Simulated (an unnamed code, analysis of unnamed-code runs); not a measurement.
# Preparing SrAl2S4 (Cccm) as a host crystal

Aim: the runs on the perfect crystal SrAl2S4 (Cccm) that a defect calculation needs first.

Method: plane-wave PAW DFT, PBEsol; single point of the host's primitive cell on a dense mesh, in the first sound run; inputs show where later runs differ, in the unnamed code.

## Step 1: Set-up

The structure is orthorhombic, space group Cccm (No. 66). The conventional cell has a = 5.917 Å, b = 10.367 Å, c = 10.415 Å, α = 90.00°, β = 90.00°, γ = 90.00°. Nearest to Sr lie 8 S at 3.07 to 3.11 Å. Al has 4 S at 2.25 to 2.29 Å nearest. Nearest to S lie 2 Al at 2.25 to 2.29 Å and 2 Sr at 3.07 Å. Nearest to S lie 2 Al at 2.27 Å and 2 Sr at 3.11 Å. Farther neighbours and most contacts between anions are not listed.

## Step 2: Primitive cell on a dense mesh

A dense mesh gives the host's converged energy, against which the supercell's sampling is tested.

Contents of dense/input.yaml:

```yaml
crystal:
  lattice:
    - [2.9585428158, -5.1834085452, 0.0]
    - [2.9585428158, 5.1834085452, 0.0]
    - [0.0, 0.0, 10.4147745214]
  atoms:
    - { symbol: Sr, position: [0.5, 0.5, 0.25] }
    - { symbol: Sr, position: [0.5, 0.5, 0.75] }
    - { symbol: Al, position: [0.7627812155, 0.2396273629, 0.0] }
    - { symbol: Al, position: [0.2372187845, 0.7603726371, 0.0] }
    - { symbol: Al, position: [0.7603726371, 0.2372187845, 0.5] }
    - { symbol: Al, position: [0.2396273629, 0.7627812155, 0.5] }
    - { symbol: S, position: [0.3527276936, 0.1821343324, 0.0] }
    - { symbol: S, position: [0.6472723064, 0.8178656676, 0.0] }
    - { symbol: S, position: [0.8178656676, 0.6472723064, 0.5] }
    - { symbol: S, position: [0.1821343324, 0.3527276936, 0.5] }
    - { symbol: S, position: [0.5, 0.0, 0.3348619159] }
    - { symbol: S, position: [0.0, 0.5, 0.1651380841] }
    - { symbol: S, position: [0.5, 0.0, 0.6651380841] }
    - { symbol: S, position: [0.0, 0.5, 0.8348619159] }
basis:
  ecutwfc: 420
  xc_grid: 2
hamiltonian:
  xc: pbesol
kpoints:
  mp_grid: { grid: [6, 6, 3] }
scf:
  occupations: { method: fermi_dirac, width: 0.01 }
  max_iter: 80
```

Run with:

```
$ dft run input.yaml --threads 4 --pin off --max-ram 7536MiB --backend cpu --events-out ev --progress --plain --runs-dir out
```

Numbers of over 12 decimals in the logs are rounded to 6 here.

The program printed:

```text
Engine: dft, aarch64-unknown-linux-gnu
Pseudopotentials: kind: paw
Pseudopotential: Sr, paw, valence charge 10, recommended cutoff 420 eV (normal), Sr.paw
Pseudopotential: Al, paw, valence charge 3, recommended cutoff 420 eV (normal), Al.paw
Pseudopotential: S, paw, valence charge 6, recommended cutoff 420 eV (normal), S.paw
Functional definition: PBEsol
  exchange = pbesol_x
  correlation = pbesol_c
Crystal: 14 atoms, lattice volume = 319.428 Å³
Basis set: ecut = 420 eV, 6223 PW (Γ), exchange–correlation on 80×80×144 points (8 copies of the dense FFT grid, shifted against one another)
Bands: 54, of which v1, the nominal top of the filled ones, is band 40 counted from 1 (39 counted from 0)
Symmetry: 8 space group operations
Space group: Cccm (ITA 66), of the structure as read, at distance tolerance 6.8e-5 Å
k-points: 26 of 108
Non-local potential: Sr, projectors of the file, l = 0: 3, l = 1: 2, l = 2: 2
Non-local potential: Al, projectors of the file, l = 0: 2, l = 1: 2, l = 2: 1
Non-local potential: S, projectors of the file, l = 0: 2, l = 1: 2, l = 2: 2
PAW form: soft (Blöchl's): semilocal exchange-correlation on the pseudo side does not see the compensation charge
PAW frozen core: Sr, regenerated for the run's functional, and the local potential with it (the file was generated under x = pbe(κ = 0.804, μ = 0.219515), c = pbe(β = 0.066725))
PAW frozen core: Al, regenerated for the run's functional, and the local potential with it (the file was generated under x = pbe(κ = 0.804, μ = 0.219515), c = pbe(β = 0.066725))
PAW frozen core: S, regenerated for the run's functional, and the local potential with it (the file was generated under x = pbe(κ = 0.804, μ = 0.219515), c = pbe(β = 0.066725))
PAW one-centre angular grid: Sr, 110 points (default); XC on 64 Gauss nodes
PAW one-centre angular grid: Al, 110 points (default); XC on 64 Gauss nodes
PAW one-centre angular grid: S, 110 points (default); XC on 64 Gauss nodes
Initial density: superposition of atomic densities (neutral atoms: chi_scale 0, normalization atom), corrected by the library's trained network
Initial wavefunctions: pseudopotential atomic-orbital guess
Functional: x = pbesol(κ = 0.804, μ = 0.123457), c = pbesol(β = 0.046)
SCF iter   1: F=—  HF=-16182.461742 eV  |F-HF|=—  |Δ(HF+E_count)|=         —  Δρ=3.76e-3  dr2=7.16e-2  ethr=1.77e-3  ⟨swp⟩=10.2  Hψ=8398  notcnv=0  defer=11
preconditioner: auto → Resta (q_TF=auto, 2.166 Å⁻¹)  ε∞=3.5  [insulator: Δε(μ)=3.735 eV  Ē_g=11.366 eV  σ=0.010 eV  W_gap=1.00  n_scr=42 (ndim 8)  ℏωp=18.1 eV  f_vac=0.036  D(μ)=0.00/eV (n_scr^D=0)  ε∞_Penn≈3.5]
SCF iter   2: F=—  HF=-16182.443698 eV  |F-HF|=—  |Δ(HF+E_count)|=   1.80e-2  Δρ=1.49e-3  dr2=1.06e-2  ethr=8.95e-5  ⟨swp⟩=2.9  Hψ=2490  notcnv=0  defer=196
SCF iter   3: F=—  HF=-16182.442497 eV  |F-HF|=—  |Δ(HF+E_count)|=   1.20e-3  Δρ=4.03e-4  dr2=4.67e-4  ethr=1.33e-5  ⟨swp⟩=3.2  Hψ=2200  notcnv=0  defer=66
automatic band count: iteration 3 solves 49 bands in place of 54: the levels show a gap, and the empty bands left out lie too high to hold charge; the band table lists the bands solved (type scf.n_extra_bands for more)
SCF iter   4: F=—  HF=-16182.442637 eV  |F-HF|=—  |Δ(HF+E_count)|=   1.40e-4  Δρ=7.18e-5  dr2=1.89e-5  ethr=5.84e-7  ⟨swp⟩=2.4  Hψ=2088  notcnv=0  defer=66
SCF iter   5: F=—  HF=-16182.442875 eV  |F-HF|=—  |Δ(HF+E_count)|=   2.38e-4  Δρ=1.54e-5  dr2=1.07e-6  ethr=2.36e-8  ⟨swp⟩=2.0  Hψ=2209  notcnv=0  defer=66
SCF iter   6: F=-16182.442878 eV  HF=-16182.442877 eV  |F-HF|=4.25e-7  |Δ(HF+E_count)|=   2.19e-6  Δρ=4.36e-6  dr2=1.33e-7  ethr=3.99e-10  ⟨swp⟩=3.0  Hψ=3356  notcnv=0
SCF 1 converged in 6 iterations: F = -16182.442878 eV  dr2 = 1.33e-7
  greatest PAW one-centre occupation: 0.986 electrons in one spin orbital (limit 2), on the Sr atom at site 1 (counted from 0), in its partial waves of l = 0
SCF converged after 6 iterations
Free energy (F): -16182.442878 eV
Harris-Foulkes:  -16182.442877 eV  (|F-HF|=4.25e-7)
Internal energy: -16182.442878 eV  (E = F + TS)
E sigma→0 (E₀):  -16182.442878 eV
Fermi energy:    6.350985 eV
--- Per-component energies (eV) ---
  E_band       = -245.938947
  E_kinetic    = 1445.857665
  E_local      = -2569.031060  (includes V_loc(G=0)·N_el)
  E_nonlocal   = 675.666795
  E_hartree    = 742.719539
  E_xc         = -1275.422622
  E_vxc        = -1145.816966  (∫ρ·V_xc dr)
  E_paw        = -11781.869128  (= ΣΔE_a)
  E_vpaw       = -138.060221  (= ΣTr[D̂ρ^β])
  E_aug_tail   = 0.000000  (compensation charges beyond the density's cutoff)
  E_ewald      = -3421.204912
  E_core_change = 0.840845  (= ΣΔE_core)
  E_smearing   = -0.000000  (= −TS)
  E_closure    = -0.000000  (closes the sum)
  Σ components = -16182.442878   (vs F -16182.442878, Δ=0.00e0)
```

Run time: 5.6 s. Hardware: 4 threads of Arm Neoverse V1, shared host; peak memory 0.89 GiB; 22 s of CPU time.

## Step 3: Self-consistent run

This step: plane-wave PAW DFT, PBEsol; single point of the defect-free supercell, a test of its k-points (unnamed code).

System of this step: SrAl2S4 (Cccm). The cell holds 56 atoms: 8 Sr, 16 Al and 32 S. Cell: a = 14.695 Å, b = 11.978 Å, c = 11.937 Å, α = 75.8°, β = 52.2°, γ = 52.0°.

Contents of pristine.sampling/input.yaml:

```yaml
crystal:
  lattice:
    - [0.0, 10.3668170904, 10.4147745214]
    - [5.9170856315, 0.0, 10.4147745214]
    - [5.9170856315, 10.3668170904, 0.0]
  atoms:
    - { symbol: Sr, position: [0.375, 0.875, 0.125] }
    - { symbol: Sr, position: [0.375, 0.875, 0.625] }
    - { symbol: Sr, position: [0.875, 0.375, 0.125] }
    - { symbol: Sr, position: [0.875, 0.375, 0.625] }
    - { symbol: Sr, position: [0.125, 0.625, 0.375] }
    - { symbol: Sr, position: [0.125, 0.625, 0.875] }
    - { symbol: Sr, position: [0.625, 0.125, 0.375] }
    - { symbol: Sr, position: [0.625, 0.125, 0.875] }
    - { symbol: Al, position: [0.1186093923, 0.8813906077, 0.1198136814] }
    - { symbol: Al, position: [0.1186093923, 0.8813906077, 0.6198136814] }
    - { symbol: Al, position: [0.6186093923, 0.3813906077, 0.1198136814] }
    - { symbol: Al, position: [0.6186093923, 0.3813906077, 0.6198136814] }
    - { symbol: Al, position: [0.3813906077, 0.6186093923, 0.3801863186] }
    - { symbol: Al, position: [0.3813906077, 0.6186093923, 0.8801863186] }
    - { symbol: Al, position: [0.8813906077, 0.1186093923, 0.3801863186] }
    - { symbol: Al, position: [0.8813906077, 0.1186093923, 0.8801863186] }
    - { symbol: Al, position: [0.3698136814, 0.1301863186, 0.3686093923] }
    - { symbol: Al, position: [0.3698136814, 0.1301863186, 0.8686093923] }
    - { symbol: Al, position: [0.8698136814, 0.6301863186, 0.3686093923] }
    - { symbol: Al, position: [0.8698136814, 0.6301863186, 0.8686093923] }
    - { symbol: Al, position: [0.1301863186, 0.3698136814, 0.1313906077] }
    - { symbol: Al, position: [0.1301863186, 0.3698136814, 0.6313906077] }
    - { symbol: Al, position: [0.6301863186, 0.8698136814, 0.1313906077] }
    - { symbol: Al, position: [0.6301863186, 0.8698136814, 0.6313906077] }
    - { symbol: S, position: [0.3236361532, 0.6763638468, 0.0910671662] }
    - { symbol: S, position: [0.3236361532, 0.6763638468, 0.5910671662] }
    - { symbol: S, position: [0.8236361532, 0.1763638468, 0.0910671662] }
    - { symbol: S, position: [0.8236361532, 0.1763638468, 0.5910671662] }
    - { symbol: S, position: [0.1763638468, 0.8236361532, 0.4089328338] }
    - { symbol: S, position: [0.1763638468, 0.8236361532, 0.9089328338] }
    - { symbol: S, position: [0.6763638468, 0.3236361532, 0.4089328338] }
    - { symbol: S, position: [0.6763638468, 0.3236361532, 0.9089328338] }
    - { symbol: S, position: [0.3410671662, 0.1589328338, 0.0736361532] }
    - { symbol: S, position: [0.3410671662, 0.1589328338, 0.5736361532] }
    - { symbol: S, position: [0.8410671662, 0.6589328338, 0.0736361532] }
    - { symbol: S, position: [0.8410671662, 0.6589328338, 0.5736361532] }
    - { symbol: S, position: [0.1589328338, 0.3410671662, 0.4263638468] }
    - { symbol: S, position: [0.1589328338, 0.3410671662, 0.9263638468] }
    - { symbol: S, position: [0.6589328338, 0.8410671662, 0.4263638468] }
    - { symbol: S, position: [0.6589328338, 0.8410671662, 0.9263638468] }
    - { symbol: S, position: [0.4174309579, 0.9174309579, 0.3325690421] }
    - { symbol: S, position: [0.4174309579, 0.9174309579, 0.8325690421] }
    - { symbol: S, position: [0.9174309579, 0.4174309579, 0.3325690421] }
    - { symbol: S, position: [0.9174309579, 0.4174309579, 0.8325690421] }
    - { symbol: S, position: [0.0825690421, 0.0825690421, 0.1674309579] }
    - { symbol: S, position: [0.0825690421, 0.0825690421, 0.6674309579] }
    - { symbol: S, position: [0.5825690421, 0.5825690421, 0.1674309579] }
    - { symbol: S, position: [0.5825690421, 0.5825690421, 0.6674309579] }
    - { symbol: S, position: [0.0825690421, 0.5825690421, 0.1674309579] }
    - { symbol: S, position: [0.0825690421, 0.5825690421, 0.6674309579] }
    - { symbol: S, position: [0.5825690421, 0.0825690421, 0.1674309579] }
    - { symbol: S, position: [0.5825690421, 0.0825690421, 0.6674309579] }
    - { symbol: S, position: [0.4174309579, 0.4174309579, 0.3325690421] }
    - { symbol: S, position: [0.4174309579, 0.4174309579, 0.8325690421] }
    - { symbol: S, position: [0.9174309579, 0.9174309579, 0.3325690421] }
    - { symbol: S, position: [0.9174309579, 0.9174309579, 0.8325690421] }
basis:
  ecutwfc: 420
  xc_grid: 2
hamiltonian:
  xc: pbesol
kpoints:
  mp_grid: { grid: [1, 1, 1] }
scf:
  occupations: { method: fermi_dirac, width: 0.01 }
  max_iter: 80
```

The program printed:

```text
[...]
Crystal: 56 atoms, lattice volume = 1277.713 Å³
Basis set: ecut = 420 eV, 24919 PW (Γ), exchange–correlation on 200×162×160 points (8 copies of the dense FFT grid, shifted against one another)
Bands: 216, of which v1, the nominal top of the filled ones, is band 160 counted from 1 (159 counted from 0)
Symmetry: 32 space group operations
[...]
k-points: 1
[...]
SCF iter   1: F=—  HF=-64729.585360 eV  |F-HF|=—  |Δ(HF+E_count)|=         —  Δρ=3.70e-3  dr2=2.77e-1  ethr=1.77e-3  ⟨swp⟩=8.0  Hψ=1158  notcnv=0  defer=29
[...]
SCF iter   6: F=-64729.510860 eV  HF=-64729.510860 eV  |F-HF|=2.45e-7  |Δ(HF+E_count)|=   2.04e-6  Δρ=2.63e-6  dr2=1.22e-7  ethr=3.13e-10  ⟨swp⟩=3.0  Hψ=510  notcnv=0
SCF 1 converged in 6 iterations: F = -64729.510860 eV  dr2 = 1.22e-7
[...]
SCF converged after 6 iterations
Free energy (F): -64729.510860 eV
[...]
Internal energy: -64729.510860 eV  (E = F + TS)
E sigma→0 (E₀):  -64729.510860 eV
Fermi energy:    6.338584 eV
[...]
```

Run time: 5.3 s. Hardware: 4 threads; peak memory 1.2 GiB.

This step gave:

```yaml
energy_over_dense_mesh: 0.004654 eV/atom
```

[end of part 1 of 3]

[Logs are printed without paths, hosts, clocks, repeated set-up lines and the standing remarks that a program may print on its own settings, such as how far it seeks lower states.]

[Hosts, paths, dates, database ids (printed as entryN), source tags and the programs' standing remarks are cut or masked in the printed files.]

[Runs of the host that timed out are not shown.]

[For some hosts the program warned that the k-mesh of the response run may be too coarse for force constants and the static dielectric constant; such warnings are not always shown.]
